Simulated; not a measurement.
# Se_O (−1) in a 72-atom cell of ZnO (P6_3mc), part 2 of 2

One charge state (−1) of a substitutional impurity in ZnO (P6_3mc), run in a cell of 72 host atoms with 1 O taken out and 1 Se put in.

Plane-wave PAW DFT, r2SCAN; relaxation and single points of a defect supercell at fixed charge in a uniform background.

So far: Starting point; Relaxation, r2SCAN.

**2. Relaxation, r2SCAN (continued)**

Level of this step: plane-wave PAW DFT, r2SCAN; relaxation of all atoms of a defect supercell at fixed charge in a uniform background; PAW set soft_1.

The steps of the relaxation:

| step | energy less that of the first step (eV) | largest force component (eV/Å) |
| --- | --- | --- |
| 1 | 0.0000 | 9.3789 |
| 2 | -4.1022 | 2.2581 |
| 3 | -5.2580 | 0.1360 |
| 4 | -5.2809 | 0.0472 |
| 5 | -5.2813 | 0.0258 |
| 6 | -5.2815 | 0.0053 |

The atoms that moved most (Å, from the sites as typed, ahead of the random displacement, the mean shift of all atoms taken out):

| atom | dx | dy | dz | length |
| --- | --- | --- | --- | --- |
| Zn33 | 0.001 | -0.002 | -0.420 | 0.420 |
| Zn62 | 0.259 | 0.151 | 0.143 | 0.332 |
| Zn38 | -0.258 | 0.149 | 0.140 | 0.330 |
| Zn30 | -0.001 | -0.295 | 0.142 | 0.327 |
| O60 | 0.053 | 0.030 | -0.129 | 0.143 |
| O28 | 0.000 | -0.063 | -0.128 | 0.142 |
| O36 | -0.053 | 0.029 | -0.126 | 0.140 |
| Zn58 | 0.031 | 0.018 | -0.120 | 0.125 |

The largest force component ends at 0.0053 eV/Å, within the tolerance of 0.02 eV/Å. The energy fell by 5.28 eV, counted from the randomly displaced start.

Neighbours of Se35 at the end:

| atom | distance (Å) |
| --- | --- |
| Zn62 | 2.315 |
| Zn30 | 2.316 |
| Zn38 | 2.317 |
| Zn33 | 2.346 |
| Zn37 | 3.229 |
| O67 | 3.295 |
| O59 | 3.295 |
| O27 | 3.297 |
| O43 | 3.298 |
| O3 | 3.299 |
| O11 | 3.300 |
| O36 | 3.303 |
| O60 | 3.303 |
| O28 | 3.306 |

**3. Single point**

The relaxed structure is kept and the sampling changed to a 2×2×2 shifted mesh. This run also reports how far each state near the gap is spread, and the spin density at the nuclei.

The sampling is now a 2×2×2 shifted mesh.

qm1_M1.point/input.yaml reads:

```yaml
crystal:
  checkpoint: "../qm1_M1.relax.run"
  host: checkpoint
total_charge: -1
basis:
  ecutwfc: 500
  xc_grid: 2
hamiltonian:
  xc: r2scan
  pseudopotentials: { kind: paw, paw: { folder: soft_1 } }
kpoints:
  mp_grid: { grid: [2, 2, 2], shift: [0.5, 0.5, 0.5] }
magnetization:
  spin_polarized: true
  initial_magnetization: 1
  spin_locking: { lock_magnetization: hard }
scf:
  occupations: { method: fermi_dirac, width: 0.01 }
  max_iter: 60
output:
  forces: true
  eigenvalues: true
  charged_corrections:
    epsilon: [5.3, 5.3, 5.34]
    static_epsilon: [10.07, 10.07, 10.93]
    defect_position: [0.555556, 0.444444, 0.439946]
  eigenstates: { localisation: true }
  populations: true
  efg: {}
  band_densities: [{ bands: [v1, v1] }, { bands: [c1, c1] }]
  write_density: true
  write_potential: true
  volumetric_format: npy
  elf: true
checkpoint:
  read: "../qm1_M1.relax.run"
  write: "../qm1_M1.point.run"
  compress: false
  write_wavefunctions: false
  write_every: 100000
```

On the command line:

```bash
> dft run input.yaml --threads 4 --pin off --max-ram 15073MiB --backend cpu --events-out ev --progress --plain --runs-dir out
```

Numbers of over 12 decimals in the logs are rounded to 6 here.

What it wrote:

```text
[...]
crystal.checkpoint: the structure is that of <dir>, a `relax` run, at its step 6: its result, under r2scan at a charge of -1 e; 72 atoms read, 0 with a starting moment; crystal.structure_sha256 for this input is
[...]
Crystal: 72 atoms, lattice volume = 850.248 Å³
Basis set: ecut = 500 eV, 21561 PW (Γ), exchange–correlation on 144×144×160 points (8 copies of the dense FFT grid, shifted against one another)
Bands: 402, of which v1, the nominal top of the filled ones, is band 330 counted from 1 (329 counted from 0)
Symmetry: 1 space group operations
[...]
k-points: 4 of 8 (time reversal used)
[...]
Stability of the state it starts from, as read at its close in the collinear treatment: not read, because the mixer in use, unlike msr1, does not test its closes by its own steps (another_mixer); its run was given moments
Starting moments: Σ|m| = 1 μB on 72 of 72 sites; this step starts from the density that it was given
[...]
SCF iter   9: F=-145117.144032 eV  HF=-145117.144032 eV  |F-HF|=1.80e-9  |Δ(HF+E_count)|=   1.05e-8  Δρ=1.48e-6 (↑1.48e-6 ↓1.44e-6)  dr2=4.47e-8  dr2_τ=5.32e-10  dr2_m=5.15e-10  M=1.000 μB ∫|m|=1.028 μB  ethr=1.52e-11  ⟨swp⟩=7.2  Hψ=17244  notcnv=0
SCF 1 converged in 9 iterations: F = -145117.144032 eV  dr2 = 4.47e-8
[...]
this state was not tested for a lower state beside it, because the mixer in use, unlike msr1, does not test its closes by its own steps (another_mixer; see scf.mixing.algorithm and scf.lower_state_search)
SCF converged after 9 iterations
Magnetization: 1.0000 μB (330.0000 up, 329.0000 down)
Absolute magnetization: 1.0408 μB (∫|ρ↑−ρ↓|, with the PAW one-centre terms)
[...]
Per-site moments (μB) at R_I (Å): [(0.0020788, 0.810442), (0.00204435, 0.809756), (0.00858323, 0.799289), [... 69 left out ...]
Free energy (F): -145117.144032 eV
[...]
Internal energy: -145117.144032 eV  (E = F + TS)
E sigma→0 (E₀):  -145117.144032 eV
Fermi energy:    9.541881 (↑ 10.200575, ↓ 8.300369) eV
[...]
--- Forces (eV/Å), atoms counted from 1 ---
  atom   1  Zn    -0.00879124     0.00720550     0.00732885
  atom   2  Zn     0.00840949    -0.00497478     0.00777610
  [... 24 atoms left out ...]
  atom  27  O     -0.01033853    -0.00305477    -0.00193756
  [... 2 atoms left out ...]
  atom  30  Zn     0.01209886    -0.00105407     0.00896958
  [... 2 atoms left out ...]
  atom  33  Zn    -0.00647398     0.00584495    -0.00111631
  [... 1 atom left out ...]
  atom  35  Se    -0.01405874    -0.00173948    -0.00819154
  [... 1 atom left out ...]
  atom  37  Zn    -0.00199747     0.00856677     0.00536846
  atom  38  Zn     0.00948565    -0.00354214     0.00797742
  [... 4 atoms left out ...]
  atom  43  O     -0.01180749    -0.00869584    -0.00588818
  [... 15 atoms left out ...]
  atom  59  O     -0.00299064     0.00926141    -0.00515704
  [... 2 atoms left out ...]
  atom  62  Zn     0.00638306    -0.00728933     0.00634625
  [... 4 atoms left out ...]
  atom  67  O     -0.00239241     0.01060278    -0.00953044
  [... 5 atoms left out ...]
  max |Σ_I F_I| component: 4.60e-3 eV/Å
--- PAW observables at the nuclei: V_zz in 10²¹ V/m², potentials from the cell's mean, atoms counted from 1 ---
  [... 52 lines on atoms farther from the defect left out ...]
  atom  27  O  V_zz =    -2.479463   η = 0.7564   by run symmetry: allowed
            electrostatic potential = -624.271383 V   contact ρ = 2155.550680 e/Å³   contact ρ_s (e/Å³): all electrons +0.375756, valence +0.374368
  [... 4 lines on atoms farther from the defect left out ...]
  atom  30  Zn V_zz =    +3.469850   η = 0.1573   by run symmetry: allowed
[...]
atom  33  Zn V_zz =    +4.640368   η = 0.0269   by run symmetry: allowed
[...]
atom  35  Se V_zz =    +2.577439   η = 0.2469   by run symmetry: allowed
[...]
atom  37  Zn V_zz =    +2.077646   η = 0.0458   by run symmetry: allowed
[...]
atom  38  Zn V_zz =    +3.566442   η = 0.1670   by run symmetry: allowed
[...]
atom  43  O  V_zz =    -2.465304   η = 0.7644   by run symmetry: allowed
[...]
atom  59  O  V_zz =    -2.496731   η = 0.7645   by run symmetry: allowed
[...]
atom  62  Zn V_zz =    +3.514795   η = 0.1459   by run symmetry: allowed
[...]
atom  67  O  V_zz =    -2.566089   η = 0.7580   by run symmetry: allowed
[...]
F Makov-Payne    = n/a  (the rows are of the electrons' constant alone; dft place-levels tells what screens the charge)
[...]
--- Band table (eV; the first three rows and the last of 8) ---
[...]
[... further k-points left out ...]
--- Löwdin populations: 72 sites ---
  site symbol       q [e]    m [muB]
     0     Zn     10.5313     0.0148
     1     Zn     10.5346     0.0171
  [... 24 atoms left out ...]
    26      O      7.3243     0.0104
  [... 2 atoms left out ...]
    29     Zn     10.5716     0.0118
  [... 2 atoms left out ...]
    32     Zn     10.5652     0.0107
  [... 1 atom left out ...]
    34     Se     17.1793     0.0179
  [... 1 atom left out ...]
    36     Zn     10.5378     0.0174
    37     Zn     10.5724     0.0123
  [... 4 atoms left out ...]
    42      O      7.3242     0.0104
  [... 15 atoms left out ...]
    58      O      7.3242     0.0104
  [... 2 atoms left out ...]
    61     Zn     10.5716     0.0118
  [... 4 atoms left out ...]
    66      O      7.3240     0.0096
  [... 5 atoms left out ...]
  spilling = 0.009199 (of n_electrons = 659.000000)
--- Band densities, each state counted as filled ---
  window                                       electrons  max residual (eV)  cut levels
  bands: [v1, v1]                    1.000000 + 1.000000             1.4e-4           0
  bands: [c1, c1]                    1.000000 + 1.000000             1.3e-4           0
```

The job ended after 7.9 min (4 threads of Arm Neoverse V1, shared host; peak memory 8.4 GiB).

Under r2SCAN at a 2×2×2 shifted mesh the largest force component on this structure is 0.02 eV/Å.

States next to the filling edge at the first k-point, on the run's own zero (eigenstates.tsv). The participation number counts the atoms that a state is spread over, of 72; bands count from 0.

| spin | band | energy (eV) | occupation | participation | largest share on | share |
| --- | --- | --- | --- | --- | --- | --- |
| down | 323 | 6.736 | 1.00 | 51.7 | O63 | 0.04 |
| down | 324 | 6.835 | 1.00 | 55.3 | O20 | 0.03 |
| down | 325 | 6.892 | 1.00 | 53.5 | Se35 | 0.03 |
| down | 326 | 7.001 | 1.00 | 13.1 | Se35 | 0.24 |
| down | 327 | 7.113 | 1.00 | 12.3 | Se35 | 0.24 |
| down | 328 | 7.218 | 1.00 | 11.6 | Se35 | 0.24 |
| down | 329 | 9.861 | 0.00 | 70.8 | O24 | 0.02 |
| down | 330 | 10.695 | 0.00 | 59.6 | O48 | 0.03 |
| down | 331 | 10.784 | 0.00 | 58.1 | O39 | 0.03 |
| down | 332 | 11.030 | 0.00 | 68.3 | O23 | 0.02 |
| down | 333 | 11.599 | 0.00 | 58.3 | O52 | 0.03 |
| up | 324 | 6.818 | 1.00 | 55.4 | O20 | 0.03 |
| up | 325 | 6.876 | 1.00 | 53.5 | Se35 | 0.03 |
| up | 326 | 6.984 | 1.00 | 13.0 | Se35 | 0.24 |
| up | 327 | 7.096 | 1.00 | 12.3 | Se35 | 0.24 |
| up | 328 | 7.202 | 1.00 | 11.5 | Se35 | 0.24 |
| up | 329 | 9.817 | 1.00 | 70.7 | O24 | 0.02 |
| up | 330 | 10.651 | 0.00 | 59.6 | O48 | 0.03 |
| up | 331 | 10.742 | 0.00 | 58.2 | O39 | 0.03 |
| up | 332 | 10.988 | 0.00 | 68.2 | O23 | 0.02 |
| up | 333 | 11.557 | 0.00 | 58.2 | O52 | 0.03 |
| up | 334 | 11.686 | 0.00 | 58.7 | O39 | 0.03 |

Valence electrons by atom (Löwdin), nearest atoms first, with the excess over far atoms of the same element, which can also hold differences between inequivalent host sites (the log counts sites from 0):

| atom | distance from the centre (Å) | electrons | excess |
| --- | --- | --- | --- |
| Se35 | 0.05 | 17.179 | - |
| Zn62 | 2.30 | 10.572 | 0.036 |
| Zn30 | 2.30 | 10.572 | 0.036 |
| Zn38 | 2.30 | 10.572 | 0.037 |
| Zn33 | 2.40 | 10.565 | 0.030 |
| Zn37 | 3.18 | 10.538 | 0.002 |
| O67 | 3.29 | 7.324 | -0.002 |
| O59 | 3.29 | 7.324 | -0.002 |

The atoms' spheres hold 0.43 of the 1 μB, none over 0.02 μB.

Contact couplings A = (2/3) μ0 ge μB gN μN ρs / (2S h), for each element's most abundant magnetic isotope:

| atom | isotope | distance from the centre (Å) | contact spin density (e/Å³) | A (MHz) |
| --- | --- | --- | --- | --- |
| Se35 | 77Se | 0.05 | 1.04 | 131.8 |
| O24 | 17O | 5.59 | 0.556 | -50.0 |
| O16 | 17O | 5.59 | 0.543 | -48.7 |
| O48 | 17O | 5.59 | 0.541 | -48.6 |
| O19 | 17O | 5.60 | 0.536 | -48.2 |
| O8 | 17O | 4.56 | 0.504 | -45.3 |
| O23 | 17O | 7.63 | 0.503 | -45.2 |
| O72 | 17O | 4.55 | 0.502 | -45.1 |
| O39 | 17O | 5.19 | 0.489 | -43.9 |
| O56 | 17O | 4.55 | 0.486 | -43.7 |

Spin density in the ac plane at fractional y = 0.444, through the centre, with atoms of Zn and O and Se within 0.45 Å of it.

Values in units of 1e-2 e/Å³, 13 rows by 16 columns, each cell a mean:
```
 0.1  0.1  0.2  1.5  0.5  0.1  0.1  0.1  1.1  1.2  0.1  0.1  0.1  0.4  1.5  0.3
 0.1  0.1  0.1  0.3  0.1  0.1  0.1  0.1  0.3  0.3  0.0  0.1  0.1  0.1  0.3  0.1
 0.1  0.1  0.1  0.0  0.1  0.1  0.1  0.2  0.1  0.0  0.1  0.1  0.1  0.1  0.0  0.1
 0.0  0.0  0.1 -0.1  0.0  0.0  0.0  0.1  0.0  0.0  0.1  0.0  0.0  0.0 -0.1  0.1
 0.0  0.0  0.1  0.2  0.2  0.1  0.0  0.1  0.1  0.1  0.1  0.0  0.1  0.1  0.2  0.1
 0.1  0.1  0.1  0.1  0.1  0.1  0.1  0.0  0.0  0.0  0.0  0.1  0.1  0.1  0.1  0.1
 0.1  0.1  0.1  0.7  0.2  0.0  0.0  0.1  0.2  0.2  0.1  0.0  0.0  0.1  0.7  0.2
 0.0  0.0  0.2  1.1  0.3  0.0  0.0  0.1  0.1  0.1  0.2  0.0  0.0  0.2  1.1  0.3
 0.1  0.1  0.1  0.0  0.1  0.1  0.0  0.0  0.1  0.1  0.0  0.0  0.1  0.1  0.0  0.1
 0.1  0.1  0.1 -0.1  0.0  0.1  0.0  0.1  0.0  0.0  0.1  0.0  0.1  0.1 -0.1  0.1
 0.0  0.0  0.1  0.1  0.1  0.0  0.0  0.1  0.1  0.1  0.1  0.0  0.0  0.1  0.1  0.1
 0.1  0.1  0.1  0.1  0.1  0.1  0.1  0.1  0.2  0.2  0.1  0.1  0.1  0.1  0.1  0.1
 0.2  0.2  0.1  0.1  0.0  0.1  0.2  0.1  0.1  0.1  0.1  0.2  0.1  0.0  0.1  0.0
```
Columns run along a (9.7 Å), rows up along c (10.4 Å). Atoms in or near the plane, at fractional coordinates: Zn at (0.22, 0.25), O at (0.22, 0.44), Zn at (0.22, 0.75), O at (0.22, 0.94), Zn at (0.56, 0.21), Se at (0.56, 0.44), Zn at (0.56, 0.74), O at (0.56, 0.94), Zn at (0.89, 0.25), O at (0.89, 0.44), Zn at (0.89, 0.75), O at (0.89, 0.94).

ELF of down spins in the ac plane at fractional y = 0.444, through the centre, with atoms of Zn and O and Se within 0.45 Å of it. It is the smooth field of the valence electrons, not physical close to the nuclei.

Ten even steps from '0' (0.00) to '9' (0.80), each cell a mean:
```
211498896111499897211399798
311697697211597598211498699
201489986201489996201379997
100123332000134432000123332
111110011111111011111110011
132100001243110001233110001
365210001365210001366210001
476311111465211111366311111
344211111233111111233211111
111100000111111111111100000
111113321112367765211112321
111268873113799898521158884
211498896115995479731389798
311697697216983159831498589
201589995115897689730379997
000133321002689997410123332
111110011100233333100110011
133110001121110011122100001
365210001254100001254110001
576311111475210001366311111
344211111454211111355311111
111100000122101100122100000
111113321111112221111113321
111269973111258873111158984
```
Columns run along a (9.7 Å), rows up along c (10.4 Å). Atoms in or near the plane, at fractional coordinates: Zn at (0.22, 0.25), O at (0.22, 0.44), Zn at (0.22, 0.75), O at (0.22, 0.94), Zn at (0.56, 0.21), Se at (0.56, 0.44), Zn at (0.56, 0.74), O at (0.56, 0.94), Zn at (0.89, 0.25), O at (0.89, 0.44), Zn at (0.89, 0.75), O at (0.89, 0.94).

ELF in the ac plane at fractional y = 0.444, through the centre, with atoms of Zn and O and Se within 0.45 Å of it. It is the smooth field of the valence electrons, not physical close to the nuclei.

Ten even steps from '_' (0.00) to '@' (0.80), each cell a mean:
```
::....==@@%%%%@@**......==@@@@%%@@##::....--@@@@##@@%%
--....++@@##**@@##::....++@@##++@@%%::....==@@%%**@@@@
::__..==%%@@@@%%**::__..==%%@@@@@@**::__..--##@@@@@@##
..____..::------::______..--====--::..____..::------::
..........____................__..............____....
..--::..________..::==--....______..::----....______..
--**++::..______..--**++::..______..--**++::..______..
==****--..........==**++::..........--****--..........
--====::..........::----............::----::..........
........__________..........................__________
..........----::......::--**####**++::........::--::..
......::**%%%%##--....--##@@@@%%@@%%++::....++%%%%%%==
::....==@@%%%%@@**....++@@@@++==##@@##--..--%%@@##@@%%
--....**@@##**@@##::..**@@%%--..++@@%%--..==@@%%++%%@@
::__..++%%@@@@@@++....++%%@@##**%%@@##::__--##@@@@@@##
..____..------::..____::**%%@@@@@@##==..__..::------::
..........____......____::----------..____....____....
..----....______....::......____......::::..________..
--**++::..______..::++==..________..::++==....______..
++##**--..........==##++::..______..--****--..........
--====::..........==++==::..........--++++--..........
........__________..::....__....__....::::..__________
..........----::............::::::............::--::..
......::**@@@@##--......::++%%%%##--........++%%@@%%==
```
Columns run along a (9.7 Å), rows up along c (10.4 Å). Atoms in or near the plane, at fractional coordinates: Zn at (0.22, 0.25), O at (0.22, 0.44), Zn at (0.22, 0.75), O at (0.22, 0.94), Zn at (0.56, 0.21), Se at (0.56, 0.44), Zn at (0.56, 0.74), O at (0.56, 0.94), Zn at (0.89, 0.25), O at (0.89, 0.44), Zn at (0.89, 0.75), O at (0.89, 0.94).

From the caveats of place-levels on the r2SCAN run of this state at a 2×2×2 shifted mesh, each cut to its opening words:

- charge −1 (1 μB): it parts from the run at its places by a charge that spreads by about 3.2 Å along one vector (1.5 Å or more is wide), by its potential at epsilon [5.3, 5.3, [...]
- charge −1 (1 μB): a band-filling correction moves a carrier to the host's band edge, which changes its energy by -1.252 eV
- charge −1 (1 μB): its displacements don't fall off away from the defect: farther atoms stand 0.033 Å off the host's places
- charge −1 (1 μB): its moments are held at its close (magnetization.spin_locking), by a field of 0.275 eV a Bohr magneton, and its energy and levels are of the state that this [...]
- charge −1 (1 μB): flagged: stability check not made

**4. Results**

| Property | Result |
| --- | --- |
| charge | −1 |
| total moment | 1.00 μB, locked in the input |
| energy gained in the first finished relaxation of this state as set up | 5.28 eV, from the randomly displaced start |
| largest displacement from the ideal sites | 0.42 Å |
| neighbours of Se35 | Zn 2.32, Zn 2.32, Zn 2.32, Zn 2.35, Zn 3.23, O 3.29, O 3.30, O 3.30, O 3.30, O 3.30, O 3.30, O 3.30, O 3.30, O 3.31 Å |
| move of Se35 off its site | 0.05 Å |
| states at the filling edge | highest filled above lowest empty |

**Reading.** At charge −1 the cell relaxes by 5.28 eV from its start (a figure that depends in part on that start) in its first finished relaxation; after the last one (r2SCAN) atoms stand up to 0.42 Å from the ideal sites. place-levels (r2SCAN) holds charge −1 at 1 μB, and puts (0/−1) at 1.26 eV (with band filling) above the valence top, with a gap of 1.23 eV. The energy fell by 5.281 eV from the randomly displaced start; against the sites as typed, Zn33 ends farthest off, by 0.42 Å, once the mean shift is taken out. Against a neutral run at the same places, place-levels reads the difference in charge as wide (3.23 Å where it is widest against the cell, wide from 1.46 Å); the carrier so read can be that of either run. Under r2SCAN at a 2×2×2 shifted mesh, the highest filled level lies above the lowest empty one, over k-points or spin channels, under a smearing of 0.01 eV. Under r2SCAN at a 2×2×2 shifted mesh, the place-levels run that reads this state adds a band-filling term of -1.25 eV, which it does where it finds carriers beyond a band edge of the host. Under r2SCAN the spin or a carrier reads as spread out; as far as it is, those hyperfine couplings shrink as the cell grows and aren't those of a centre alone. Keep in mind: r2SCAN makes the gap too small and tends to spread out bound carriers.

[Logs are printed without paths, hosts, clocks, repeated set-up lines and the standing remarks that a program may print on its own settings, such as how far it seeks lower states.]

[Hosts, paths, dates, database ids (printed as entryN), source tags and the programs' standing remarks are cut or masked in the printed files.]

[A defect's name tells the site on which it was built; relaxed atoms can leave that site.]

[For some hosts the program warned that the k-mesh of the response run may be too coarse for force constants and the static dielectric constant; such warnings are not shown here.]
